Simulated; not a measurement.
The crystal is Bi2Se3 (Paraguanajuatite).

It takes space group R-3m (No. 166, trigonal). The conventional cell has a = 4.143 Å, b = 4.143 Å, c = 28.636 Å, α = 90.00°, β = 90.00°, γ = 120.00°. Nearest to Bi lie 6 Se at 2.85 to 3.07 Å. Nearest to Se lie 6 Bi at 3.07 Å. Se has 3 Bi at 2.85 Å nearest. Farther neighbours and most contacts between anions are not listed.

```
Bi Se
1.0
     2.07150    1.19598    9.54533
    -2.07150    1.19598    9.54533
     0.00000   -2.39196    9.54533
Bi Se
2 3
Direct
  0.40080 0.40080 0.40080
  0.59920 0.59920 0.59920
  0.00000 0.00000 0.00000
  0.21170 0.21170 0.21170
  0.78830 0.78830 0.78830
```

The cell and positions come from the Crystallography Open Database and are kept as given unless a step says otherwise. Spin-orbit coupling is left out unless a run names it. PAW set soft_2, made with PBE.

Gaps computed with an electronic-structure code without a self-energy: PBEsol 0.14 eV, PBE 0.22 eV, HSE06 0.65 eV, PBE0 1.19 eV and DDH-PBE0 0.39 eV. The mean ε∞ by PBE perturbation theory is 21.12.

Q: What gap should G0W0 on PBE give (4×4×4 mesh, 911 empty bands, screening to 200 eV, default PAW files)?

About 0.51 eV: on its mesh the run moves the gap from 0.23 eV by +0.28 eV. Among the scalar-relativistic levels given, DDH-PBE0 is nearest (−0.12 eV). One-shot corrections scale roughly with one over ε∞, here 0.05. Bands and cutoff are finite, so the gap is not at the basis limit. The miss can reach some tenths of an eV and take either sign; the mesh is an error of its own. The RPA ε∞ on this mesh reaches over 25; with a narrow direct gap a coarse mesh can overstate it, and the correction is then too small. The many-body steps are scalar-relativistic: spin-orbit coupling is not in them.

Measured cost of this study's runs, whether or not they are used above (Bi2Se3, 5 atoms, cutoff 420 eV), all on 1 × NVIDIA H100 80GB HBM3 (shared by up to 6 runs) with 3 threads of AMD EPYC 7R13 (Zen 3), shared host:

| run | level | k-mesh | empty bands | screening cutoff | frequencies | wall time |
| --- | --- | --- | --- | --- | --- | --- |
| SCF and bands | PBE | 6×6×6 | – | – | – | 6.8 s |
| G0W0 | PBE | 4×4×4 | 911 | 200 eV | contour deformation | 64 s |
| SCF and bands | HSE06 | 4×4×4 | – | – | – | 30 s |
| dielectric response | PBE | 6×6×6 | – | – | – | 1.7 min |
| SCF and bands | PBE0 | 4×4×4 | – | – | – | 38 s |
| SCF and bands | PBEsol | 6×6×6 | – | – | – | 6.8 s |
| SCF and bands | dielectric-dependent PBE0 | 4×4×4 | – | – | – | 87 s |

[Paths, hosts, dates, memory and timing lines, banners, echoed tables and standing remarks are left out of the program output.]

[Logs are printed without paths, hosts, clocks, repeated set-up lines and the standing remarks that a program may print on its own settings, such as how far it seeks lower states.]

[Runs of the session that timed out or met a known fault of the program may be left out.]

[Cells called generated may have been cut or substituted from an entry of the Crystallography Open Database or the Materials Project.]

[Hosts, paths, dates, database ids (printed as entryN), source tags and the programs' standing remarks are cut or masked in the printed files.]
